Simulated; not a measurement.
**Charge state +4 of H_C in SiC (F-43m)**

How does the lattice of SiC (F-43m) respond to H_C at charge +4, and which states lie at the filling edge? The model is a cell of 54 host atoms with 1 C taken out and 1 H put in.

Main program and level: unnamed code; plane-wave PAW DFT, r2SCAN and PBEsol; relaxation and single points of a defect supercell at fixed charge in a uniform background.

### 1. The starting structure

The cell holds 54 atoms: 27 Si, 26 C and 1 H. Cell: a = 9.242 Å, b = 9.242 Å, c = 9.242 Å, α = 60.0°, β = 60.0°, γ = 60.0°. It derives from SiC (space group F-43m). Nearest the centre at fractional (0.417, 0.417, 0.417): H28 at 0.00 Å, Si29 at 1.89 Å, Si33 at 1.89 Å, Si45 at 1.89 Å, Si27 at 1.89 Å, C46 at 3.08 Å, C34 at 3.08 Å, C16 at 3.08 Å. The cell carries charge +4.

Known beforehand: the electronic dielectric constant, 7.06, and the static one, 10.43, computed on the host (DFPT, PBEsol, on the r2SCAN cell), and a cell off the functional's own equilibrium shifts the ionic part.

The cell's shortest repeat is 9.2 Å.

The run is spin-polarised, with the moment locked to 1 μB.

### 2. Geometry, r2SCAN

Random displacements of about 0.05 Å break the site symmetry at the start, so that the relaxation can reach a distorted minimum if there is one. Forces are taken on a 2×2×2 shifted mesh. The cell holds 4 electrons fewer than the neutral one, with a uniform background that keeps it neutral on the whole. The electron count is odd, so at least one spin is unpaired; this run locks the moment at 1 μB.

Contents of qp4_M1.relax/input.yaml:

```yaml
crystal:
  lattice:
    - [0.0, 6.53488873, 6.53488873]
    - [6.53488873, 0.0, 6.53488873]
    - [6.53488873, 6.53488873, 0.0]
  atoms:
    - { symbol: Si, position: [0.0, 0.0, 0.0] }
    - { symbol: C, position: [0.08333333, 0.08333333, 0.08333333] }
    - { symbol: Si, position: [0.0, 0.0, 0.33333333] }
    - { symbol: C, position: [0.08333333, 0.08333333, 0.41666667] }
    - { symbol: Si, position: [0.0, 0.0, 0.66666667] }
    - { symbol: C, position: [0.08333333, 0.08333333, 0.75] }
    - { symbol: Si, position: [0.0, 0.33333333, 0.0] }
    - { symbol: C, position: [0.08333333, 0.41666667, 0.08333333] }
    - { symbol: Si, position: [0.0, 0.33333333, 0.33333333] }
    - { symbol: C, position: [0.08333333, 0.41666667, 0.41666667] }
    - { symbol: Si, position: [0.0, 0.33333333, 0.66666667] }
    - { symbol: C, position: [0.08333333, 0.41666667, 0.75] }
    - { symbol: Si, position: [0.0, 0.66666667, 0.0] }
    - { symbol: C, position: [0.08333333, 0.75, 0.08333333] }
    - { symbol: Si, position: [0.0, 0.66666667, 0.33333333] }
    - { symbol: C, position: [0.08333333, 0.75, 0.41666667] }
    - { symbol: Si, position: [0.0, 0.66666667, 0.66666667] }
    - { symbol: C, position: [0.08333333, 0.75, 0.75] }
    - { symbol: Si, position: [0.33333333, 0.0, 0.0] }
    - { symbol: C, position: [0.41666667, 0.08333333, 0.08333333] }
    - { symbol: Si, position: [0.33333333, 0.0, 0.33333333] }
    - { symbol: C, position: [0.41666667, 0.08333333, 0.41666667] }
    - { symbol: Si, position: [0.33333333, 0.0, 0.66666667] }
    - { symbol: C, position: [0.41666667, 0.08333333, 0.75] }
    - { symbol: Si, position: [0.33333333, 0.33333333, 0.0] }
    - { symbol: C, position: [0.41666667, 0.41666667, 0.08333333] }
    - { symbol: Si, position: [0.33333333, 0.33333333, 0.33333333] }
    - { symbol: H, position: [0.41666667, 0.41666667, 0.41666667] }
    - { symbol: Si, position: [0.33333333, 0.33333333, 0.66666667] }
    - { symbol: C, position: [0.41666667, 0.41666667, 0.75] }
    - { symbol: Si, position: [0.33333333, 0.66666667, 0.0] }
    - { symbol: C, position: [0.41666667, 0.75, 0.08333333] }
    - { symbol: Si, position: [0.33333333, 0.66666667, 0.33333333] }
    - { symbol: C, position: [0.41666667, 0.75, 0.41666667] }
    - { symbol: Si, position: [0.33333333, 0.66666667, 0.66666667] }
    - { symbol: C, position: [0.41666667, 0.75, 0.75] }
    - { symbol: Si, position: [0.66666667, 0.0, 0.0] }
    - { symbol: C, position: [0.75, 0.08333333, 0.08333333] }
    - { symbol: Si, position: [0.66666667, 0.0, 0.33333333] }
    - { symbol: C, position: [0.75, 0.08333333, 0.41666667] }
    - { symbol: Si, position: [0.66666667, 0.0, 0.66666667] }
    - { symbol: C, position: [0.75, 0.08333333, 0.75] }
    - { symbol: Si, position: [0.66666667, 0.33333333, 0.0] }
    - { symbol: C, position: [0.75, 0.41666667, 0.08333333] }
    - { symbol: Si, position: [0.66666667, 0.33333333, 0.33333333] }
    - { symbol: C, position: [0.75, 0.41666667, 0.41666667] }
    - { symbol: Si, position: [0.66666667, 0.33333333, 0.66666667] }
    - { symbol: C, position: [0.75, 0.41666667, 0.75] }
    - { symbol: Si, position: [0.66666667, 0.66666667, 0.0] }
    - { symbol: C, position: [0.75, 0.75, 0.08333333] }
    - { symbol: Si, position: [0.66666667, 0.66666667, 0.33333333] }
    - { symbol: C, position: [0.75, 0.75, 0.41666667] }
    - { symbol: Si, position: [0.66666667, 0.66666667, 0.66666667] }
    - { symbol: C, position: [0.75, 0.75, 0.75] }
  host:
    repeats: [3, 3, 3]
    atoms:
      - { symbol: Si, position: [0.0, 0.0, 0.0] }
      - { symbol: C, position: [0.25, 0.25, 0.25] }
total_charge: 4
basis:
  ecutwfc: 500
  xc_grid: 2
hamiltonian:
  xc: r2scan
  pseudopotentials: { kind: paw, paw: { folder: soft_1 } }
kpoints:
  mp_grid: { grid: [2, 2, 2], shift: [0.5, 0.5, 0.5] }
magnetization:
  spin_polarized: true
  initial_magnetization: 1
  spin_locking: { lock_magnetization: hard }
scf:
  occupations: { method: fixed }
  max_iter: 100
output:
  forces: true
  charged_corrections:
    epsilon: 7.06
    static_epsilon: 10.43
    defect_position: [0.416667, 0.416667, 0.416667]
relax:
  f_tol: 0.02
  max_steps: 80
  random_displacement: { amplitude: 0.05, seed: 8314 }
checkpoint:
  write: "../qp4_M1.relax.run"
  compress: false
  write_wavefunctions: true
  write_every: 100000
```

The run is started by

```console
dft run input.yaml --threads 4 --pin off --max-ram 7536MiB --backend cpu --events-out ev --progress --plain --runs-dir out
```

Numbers of over 12 decimals in the logs are rounded to 6 here.

What it wrote:

```text
[... repeated set-up lines and file paths are left out, and long positions are rounded to six places ...]
Warning: This run holds its total moment fixed (magnetization.spin_locking.lock_magnetization: hard) and mixes its density by anderson or broyden (scf.mixing.algorithm, typed or taken by auto). [...]
Engine: dft, x86_64-unknown-linux-gnu
Pseudopotentials: kind: paw
Pseudopotential: Si, paw, valence charge 4, recommended cutoff 500 eV (meta_gga), soft_1/Si.paw
Pseudopotential: C, paw, valence charge 4, recommended cutoff 500 eV (meta_gga), soft_1/C.paw
Pseudopotential: H, paw, valence charge 1, recommended cutoff 500 eV (meta_gga), soft_1/H.paw
Functional definition: r2SCAN
  parameter k0 = 0.174
  parameter k1 = 0.065
  parameter a1 = 4.9479
  exchange = r2scan_x(k0 = k0, k1 = k1, a1 = a1)
  correlation = r2scan_c
Crystal: 54 atoms, lattice volume = 558.142 Å³
Basis set: ecut = 500 eV, 14163 PW (Γ), exchange–correlation on 144×144×144 points (8 copies of the dense FFT grid, shifted against one another)
Bands: 159, of which v1, the nominal top of the filled ones, is band 105 counted from 1 (104 counted from 0)
Symmetry: 1 space group operations
k-points: 4 of 8 (time reversal used)
Non-local potential: Si, projectors of the file, l = 0: 2, l = 1: 2, l = 2: 1
Non-local potential: C, projectors of the file, l = 0: 2, l = 1: 2, l = 2: 1
Non-local potential: H, projectors of the file, l = 0: 2, l = 1: 1
PAW form: soft (Blöchl's): semilocal exchange-correlation on the pseudo side does not see the compensation charge
PAW frozen core: Si, regenerated for the run's functional (the file was generated under x = pbe(κ = 0.804, μ = 0.219515), c = pbe(β = 0.066725))
PAW frozen core: C, regenerated for the run's functional (the file was generated under x = pbe(κ = 0.804, μ = 0.219515), c = pbe(β = 0.066725))
PAW one-centre angular grid: Si, 302 points (default); XC on 160 Gauss nodes
PAW one-centre angular grid: C, 302 points (default); XC on 219 of its mesh's 2255 points in the sphere
PAW one-centre angular grid: H, 302 points (default); XC on 160 Gauss nodes
Initial density: superposition of atomic densities (chi_scale 0.1, normalization cell)
Starting moments: Σ|m| = 1 μB on 54 of 54 sites
Initial wavefunctions: pseudopotential atomic-orbital guess
Functional: x = r2scan, c = r2scan; τ floored in thin density (d = 2e-4 eV/Å³)
SCF iter   1: F=—  HF=-23907.814076 eV  |F-HF|=—  |Δ(HF+E_count)|=         —  Δρ=7.67e-2 (↑7.67e-2 ↓7.50e-2)  dr2=1.78e2  dr2_τ=3.76e0  dr2_m=9.52e-3  M=1.000 μB ∫|m|=1.001 μB  β_m=1.20  ethr=3.10e-3  ⟨swp⟩=4.5  Hψ=4418  notcnv=0  defer=410
preconditioner: auto → Resta (q_TF=auto, 2.316 Å⁻¹)  ε∞=3.8  [insulator: Δε(μ)=0.074 eV  Ē_g=13.568 eV  n_scr=112 (ndim 8)  ℏωp=22.7 eV  f_vac=0.000  ε∞_Penn≈3.8]
spin=Collinear: Resta preconditioning applied to the charge; magnetization (m = ρ↑ − ρ↓) channel mixes plain (no charge-response kernel on spin).
SCF iter   2: F=—  HF=-23872.097707 eV  |F-HF|=—  |Δ(HF+E_count)|=    3.57e1  Δρ=4.33e-2 (↑4.33e-2 ↓4.29e-2)  dr2=5.61e1  dr2_τ=2.32e-1  dr2_m=1.08e-3  M=1.000 μB ∫|m|=1.134 μB  β_m=1.20  ethr=3.10e-3  ⟨swp⟩=3.0  Hψ=2235  notcnv=0  defer=411  κ⁻¹=1.0e0(r=1)
SCF iter   3: F=—  HF=-23861.217104 eV  |F-HF|=—  |Δ(HF+E_count)|=    1.09e1  Δρ=1.58e-2 (↑1.57e-2 ↓1.58e-2)  dr2=3.94e0  dr2_τ=1.94e-2  dr2_m=6.00e-4  M=1.000 μB ∫|m|=1.192 μB  β_m=1.20  ethr=3.10e-3  ⟨swp⟩=4.0  Hψ=2239  notcnv=0  defer=419  κ⁻¹=5.6e-2(r=2)
SCF iter   4: F=—  HF=-23861.548575 eV  |F-HF|=—  |Δ(HF+E_count)|=   3.31e-1  Δρ=1.12e-2 (↑1.12e-2 ↓1.12e-2)  dr2=1.83e0  dr2_τ=8.18e-3  dr2_m=4.44e-5  M=1.000 μB ∫|m|=1.150 μB  β_m=1.20  ethr=1.88e-3  ⟨swp⟩=2.0  Hψ=885  notcnv=0  defer=420  κ⁻¹=3.6e-3(r=3)
SCF iter   5: F=—  HF=-23861.849414 eV  |F-HF|=—  |Δ(HF+E_count)|=   3.01e-1  Δρ=1.85e-3 (↑1.85e-3 ↓1.79e-3)  dr2=2.02e-1  dr2_τ=6.94e-4  dr2_m=1.91e-4  M=1.000 μB ∫|m|=1.107 μB  β_m=1.20  ethr=8.77e-4  ⟨swp⟩=3.0  Hψ=1382  notcnv=0  defer=420  κ⁻¹=9.9e-5(r=4)
SCF iter   6: F=—  HF=-23861.830461 eV  |F-HF|=—  |Δ(HF+E_count)|=   1.90e-2  Δρ=1.52e-3 (↑1.48e-3 ↓1.52e-3)  dr2=3.98e-2  dr2_τ=2.23e-4  dr2_m=9.81e-6  M=1.000 μB ∫|m|=1.123 μB  β_m=1.20  ethr=9.64e-5  ⟨swp⟩=3.0  Hψ=1511  notcnv=0  defer=420  κ⁻¹=9.8e-5(r=5)
SCF iter   7: F=—  HF=-23861.834960 eV  |F-HF|=—  |Δ(HF+E_count)|=   4.50e-3  Δρ=4.80e-4 (↑4.80e-4 ↓4.73e-4)  dr2=3.24e-3  dr2_τ=4.04e-5  dr2_m=7.92e-6  M=1.000 μB ∫|m|=1.131 μB  β_m=1.20  ethr=1.91e-5  ⟨swp⟩=3.0  Hψ=1674  notcnv=0  defer=420  κ⁻¹=1.0e-5(r=6)
SCF iter   8: F=—  HF=-23861.835962 eV  |F-HF|=—  |Δ(HF+E_count)|=   1.00e-3  Δρ=2.69e-4 (↑2.69e-4 ↓2.58e-4)  dr2=2.42e-3  dr2_τ=6.68e-6  dr2_m=1.57e-6  M=1.000 μB ∫|m|=1.129 μB  β_m=1.20  ethr=1.55e-6  ⟨swp⟩=3.0  Hψ=2120  notcnv=0  defer=420  κ⁻¹=2.5e-6(r=7)
SCF iter   9: F=—  HF=-23861.835992 eV  |F-HF|=—  |Δ(HF+E_count)|=   2.98e-5  Δρ=6.58e-5 (↑6.58e-5 ↓6.49e-5)  dr2=7.29e-5  dr2_τ=4.54e-7  dr2_m=1.28e-6  M=1.000 μB ∫|m|=1.126 μB  β_m=1.20  ethr=1.16e-6  ⟨swp⟩=2.9  Hψ=1623  notcnv=0  defer=420  κ⁻¹=3.5e-7(r=8)
SCF iter  10: F=—  HF=-23861.836014 eV  |F-HF|=—  |Δ(HF+E_count)|=   2.25e-5  Δρ=2.79e-5 (↑2.77e-5 ↓2.79e-5)  dr2=1.50e-5  dr2_τ=1.22e-7  dr2_m=5.13e-8  M=1.000 μB ∫|m|=1.127 μB  β_m=1.20  ethr=3.49e-8  ⟨swp⟩=2.0  Hψ=1678  notcnv=0  defer=420  κ⁻¹=2.8e-7(r=8)
SCF iter  11: F=—  HF=-23861.836018 eV  |F-HF|=—  |Δ(HF+E_count)|=   3.74e-6  Δρ=1.28e-5 (↑1.25e-5 ↓1.28e-5)  dr2=6.24e-6  dr2_τ=1.69e-8  dr2_m=3.39e-8  M=1.000 μB ∫|m|=1.128 μB  β_m=1.20  ethr=4.78e-9  ⟨swp⟩=4.0  Hψ=3441  notcnv=0  κ⁻¹=5.2e-7(r=8)
SCF iter  12: F=-23861.836017 eV  HF=-23861.836017 eV  |F-HF|=3.33e-8  |Δ(HF+E_count)|=   8.06e-7  Δρ=6.62e-6 (↑6.62e-6 ↓6.41e-6)  dr2=8.92e-7  dr2_τ=6.70e-9  dr2_m=3.84e-9  M=1.000 μB ∫|m|=1.127 μB  ethr=2.99e-9  ⟨swp⟩=3.0  Hψ=2776  notcnv=0
SCF 1 converged in 12 iterations: F = -23861.836017 eV  dr2 = 8.92e-7
  greatest PAW one-centre occupation: 0.667 electrons in one spin orbital (limit 2), on the C atom at site 31 (counted from 0), in its partial waves of l = 0
relax step   1: F+E_penalty+E_count = -23861.83601739 eV  Δ(F+E_penalty+E_count) = +0.000e0 eV  max|allowed force component| = 3.277e0 eV/Å  Δτ_max = 0.0000 Å  (12 SCF iters, dr2 threshold 1.00e-5 eV, accepted)
[... the SCF cycles and remarks between the steps are left out from here to the last step ...]
relax step   2: F+E_penalty+E_count = -23865.28605841 eV  Δ(F+E_penalty+E_count) = -3.450e0 eV  max|allowed force component| = 1.428e0 eV/Å  Δτ_max = 0.1961 Å  (8 SCF iters, dr2 threshold 1.00e-4 eV, accepted)
[...]
SCF iter   3: F=—  HF=-23866.123617 eV  |F-HF|=—  |Δ(HF+E_count)|=   1.37e-4  Δρ=7.81e-5 (↑7.81e-5 ↓7.24e-5)  dr2=1.10e-4  dr2_τ=2.06e-7  dr2_m=3.52e-7  M=1.000 μB ∫|m|=1.139 μB  β_m=1.20  ethr=5.26e-7  ⟨swp⟩=2.0  Hψ=1351  notcnv=0  defer=418  κ⁻¹=5.8e-2(r=2)
SCF iter   4: F=—  HF=-23866.123605 eV  |F-HF|=—  |Δ(HF+E_count)|=   1.28e-5  Δρ=3.02e-5 (↑3.02e-5 ↓2.70e-5)  dr2=2.01e-5  dr2_τ=5.84e-8  dr2_m=2.85e-7  M=1.000 μB ∫|m|=1.139 μB  β_m=1.20  ethr=5.28e-8  ⟨swp⟩=2.2  Hψ=1409  notcnv=0  defer=406  κ⁻¹=1.1e-2(r=3)
SCF iter   5: F=—  HF=-23866.123393 eV  |F-HF|=—  |Δ(HF+E_count)|=   2.11e-4  Δρ=1.28e-5 (↑1.27e-5 ↓1.28e-5)  dr2=3.42e-6  dr2_τ=1.36e-8  dr2_m=7.00e-9  M=1.000 μB ∫|m|=1.139 μB  β_m=1.20  ethr=9.61e-9  ⟨swp⟩=2.2  Hψ=1586  notcnv=0  defer=398  κ⁻¹=6.7e-4(r=4)
SCF iter   6: F=—  HF=-23866.123394 eV  |F-HF|=—  |Δ(HF+E_count)|=   6.14e-7  Δρ=6.09e-6 (↑6.09e-6 ↓5.23e-6)  dr2=5.87e-7  dr2_τ=3.85e-9  dr2_m=1.57e-8  M=1.000 μB ∫|m|=1.139 μB  β_m=1.20  ethr=1.64e-9  ⟨swp⟩=2.0  Hψ=1486  notcnv=0  defer=398  κ⁻¹=2.4e-4(r=5)
SCF iter   7: F=—  HF=-23866.123394 eV  |F-HF|=—  |Δ(HF+E_count)|=   2.92e-7  Δρ=2.71e-6 (↑2.65e-6 ↓2.71e-6)  dr2=1.34e-7  dr2_τ=7.95e-10  dr2_m=2.08e-9  M=1.000 μB ∫|m|=1.139 μB  β_m=1.20  ethr=2.81e-10  ⟨swp⟩=2.2  Hψ=1570  notcnv=0  defer=398  κ⁻¹=5.3e-5(r=6)
SCF iter   8: F=—  HF=-23866.123394 eV  |F-HF|=—  |Δ(HF+E_count)|=   7.04e-8  Δρ=1.25e-6 (↑1.25e-6 ↓1.22e-6)  dr2=1.90e-8  dr2_τ=2.30e-10  dr2_m=5.86e-10  M=1.000 μB ∫|m|=1.139 μB  β_m=1.20  ethr=4.78e-11  ⟨swp⟩=4.0  Hψ=3582  notcnv=0  κ⁻¹=1.4e-5(r=7)
SCF iter   9: F=-23866.123394 eV  HF=-23866.123394 eV  |F-HF|=4.46e-9  |Δ(HF+E_count)|=   1.49e-8  Δρ=6.35e-7 (↑6.35e-7 ↓6.03e-7)  dr2=5.71e-9  dr2_τ=4.14e-11  dr2_m=8.47e-11  M=1.000 μB ∫|m|=1.139 μB  ethr=9.07e-12  ⟨swp⟩=3.0  Hψ=2766  notcnv=0
SCF 15 converged in 9 iterations: F = -23866.123394 eV  dr2 = 5.71e-9
relax step  15: F+E_penalty+E_count = -23866.12339431 eV  Δ(F+E_penalty+E_count) = -1.730e-4 eV  max|allowed force component| = 1.342e-2 eV/Å  Δτ_max = 0.0317 Å  (9 SCF iters, accepted)
NSCF: frozen V_eff on 4 k-points
the band table was solved once a step of the walk had ended and its energy, with any forces and stress, was formed, with the checks that follow a solve (7712 applications of the Hamiltonian). They found nothing against the state; [...]
iter 1 solved again at ethr=2.72e-12 eV; its pass at ethr=3.10e-3 eV (dr2=5.69e-9 eV) is discarded
SCF iter   1: F=—  HF=-23866.123394 eV  |F-HF|=—  |Δ(HF+E_count)|=         —  Δρ=6.35e-7 (↑6.35e-7 ↓6.03e-7)  dr2=5.69e-9  dr2_τ=4.14e-11  dr2_m=8.49e-11  M=1.000 μB ∫|m|=1.139 μB  β_m=1.20  ethr=2.72e-12  ⟨swp⟩=2.0  Hψ=4346  notcnv=0
SCF iter   2: F=-23866.123394 eV  HF=-23866.123394 eV  |F-HF|=2.80e-9  |Δ(HF+E_count)|=   2.53e-9  Δρ=4.57e-7 (↑4.57e-7 ↓4.44e-7)  dr2=3.05e-9  dr2_τ=1.76e-11  dr2_m=1.07e-11  M=1.000 μB ∫|m|=1.139 μB  ethr=2.72e-12  ⟨swp⟩=2.0  Hψ=2140  notcnv=0
SCF 16 converged in 2 iterations: F = -23866.123394 eV  dr2 = 3.05e-9
NSCF: frozen V_eff on 4 k-points
the band table was solved once a step of the walk had ended and its energy, with any forces and stress, was formed, with the checks that follow a solve (4784 applications of the Hamiltonian). They found nothing against the state; [...]
SCF converged after 2 iterations
Stability not checked: this state was not tested for a lower state beside it, because the mixer in use, unlike msr1, does not test its closes by its own steps (another_mixer; see scf.mixing.algorithm and scf.lower_state_search)
Magnetization: 1.0000 μB (105.0000 up, 104.0000 down)
Absolute magnetization: 1.1421 μB (∫|ρ↑−ρ↓|, with the PAW one-centre terms)
Spin contamination: 0.0010 ħ² per cell (⟨S²⟩ above its minimum at these occupations)
Per-site moments (μB) at R_I (Å): [(0.00223625, 0.775848), (0.023790, 0.775306), (0.000200745, 0.773418), [... 51 left out ...]
Free energy (F): -23866.123394 eV
Harris-Foulkes:  -23866.123394 eV  (|F-HF|=2.80e-9)
Internal energy: -23866.123394 eV  (E = F + TS)
E sigma→0 (E₀):  -23866.123394 eV
Fermi energy:    9.076698 (↑ 8.991061, ↓ 9.076698) eV
--- Per-component energies (eV) ---
  E_band       = 623.141166
  E_kinetic    = 3462.039146
  E_local      = -2664.772411  (includes V_loc(G=0)·N_el)
  E_nonlocal   = 1155.110950
  E_hartree    = 917.623399
  E_xc         = -2655.002624
  E_vxc        = -3064.556606  (∫ρ·V_xc dr)
  E_paw        = -16632.844360  (= ΣΔE_a)
  E_vpaw       = -242.066938  (= ΣTr[D̂ρ^β])
  E_aug_tail   = 0.000325  (compensation charges beyond the density's cutoff)
  E_vtau       = 142.139897  (kinetic-family band-sum trace: ∫τ·v_τ [+ j·A + Jᵃ·Aᵃ] dr)
  E_ewald      = -7445.570005
  E_core_change = -2.707815  (= ΣΔE_core)
  E_smearing   = -0.000000  (= −TS)
  E_closure    = 0.000000  (closes the sum)
  E_deformation_potential = 71.657961  (in the stress; not in F)
  Σ components = -23866.123394   (vs F -23866.123394, Δ=0.00e0)
--- Forces (eV/Å), atoms counted from 1 ---
  atom   1  Si     0.00140794     0.00043114    -0.00798115
  atom   2  C      0.00065073     0.00014043     0.00504535
  [... 9 atoms left out ...]
  atom  12  C     -0.00376489    -0.00229738     0.00674812
  [... 3 atoms left out ...]
  atom  16  C      0.00113987     0.00136869     0.00282910
  [... 10 atoms left out ...]
  atom  27  Si    -0.00382847    -0.00657391    -0.00531152
  atom  28  H      0.00926163     0.00679616    -0.00530727
  atom  29  Si     0.01338240     0.01272088    -0.00225163
  atom  30  C     -0.00384602    -0.00443404     0.00142193
  [... 2 atoms left out ...]
  atom  33  Si    -0.00778680     0.00897783     0.00542777
  atom  34  C      0.00414250    -0.00040020    -0.00226596
  [... 10 atoms left out ...]
  atom  45  Si     0.01139339    -0.01030319    -0.00374407
  atom  46  C      0.00397892     0.00077429     0.00346988
  [... 8 atoms left out ...]
  max |Σ_I F_I| component: 2.41e-3 eV/Å
--- Charged-cell corrections in eV (Makov–Payne, q = +4.000 e, ε = 10.430) ---
  F (periodic)     = -23866.123394  (uncorrected; the corrections below are reported, never added to it)
  E_corr1          = +3.874499  (monopole, q²α_M/2εL)
  F Makov-Payne    = -23862.248895  (F + E_corr1; no measured alignment; for a localised charge, not one spread in a band: unchecked)
  no potential alignment in this run, which stands beside a crystal: run the host's input off dft write-host-input, and read the two finished runs by dft place-levels (neither reads a slab, a wire or a sheet, whose cell leaves a vacuum)
--- Band table (eV; the first three rows and the last of 8) ---
  k-point 0 ↑: bands = ["-6.7748", "-5.7026", "-5.1269", "-5.1265", [... 151 left out ...] "17.8129", "17.8134", "17.9557", "17.9675"]
  k-point 1 ↑: bands = ["-6.4223", "-6.0517", "-5.6760", "-5.4305", [... 151 left out ...] "17.7617", "17.7742", "17.8808", "18.0008"]
  [... further k-points left out ...]
--- Relaxed structure (15 steps of the walk, 12 accepted, 0 SCFs on fresh bases) ---
  F+E_penalty+E_count = -23866.12339431 eV   max|allowed force component| = 1.342e-2 eV/Å
  atoms:
    - { symbol: Si, position: [-0.000271, -8.661127217661469e-5, 0.000166] }
    - { symbol: C, position: [0.082979, 0.083009, 0.083784] }
    [... 9 atoms left out ...]
    - { symbol: C, position: [0.081935, 0.417532, 0.748791] }
    [... 3 atoms left out ...]
    - { symbol: C, position: [0.081760, 0.748111, 0.418392] }
    [... 10 atoms left out ...]
    - { symbol: Si, position: [0.326255, 0.326241, 0.327126] }
    - { symbol: H, position: [0.405474, 0.405246, 0.406177] }
    - { symbol: Si, position: [0.320501, 0.320441, 0.703745] }
    - { symbol: C, position: [0.417515, 0.417489, 0.748251] }
    [... 2 atoms left out ...]
    - { symbol: Si, position: [0.320110, 0.703704, 0.321166] }
    - { symbol: C, position: [0.417473, 0.747595, 0.418304] }
    [... 10 atoms left out ...]
    - { symbol: Si, position: [0.703690, 0.320152, 0.321144] }
    - { symbol: C, position: [0.747567, 0.417463, 0.418319] }
    [... 8 atoms left out ...]
```

Wall time 9 min (4 threads of Intel Xeon Platinum 8259CL at 2.50GHz (Skylake/Cascade Lake), shared host); peak memory 3.2 GiB; 35 min of CPU time.

(Continued in part 2 of 2.)

[Logs are printed without paths, hosts, clocks, repeated set-up lines and the standing remarks that a program may print on its own settings, such as how far it seeks lower states.]

[Hosts, paths, dates, database ids (printed as entryN), source tags and the programs' standing remarks are cut or masked in the printed files.]

[A defect's name tells the site on which it was built; relaxed atoms can leave that site.]

[For some hosts the program warned that the k-mesh of the response run may be too coarse for force constants and the static dielectric constant; such warnings are not shown here.]
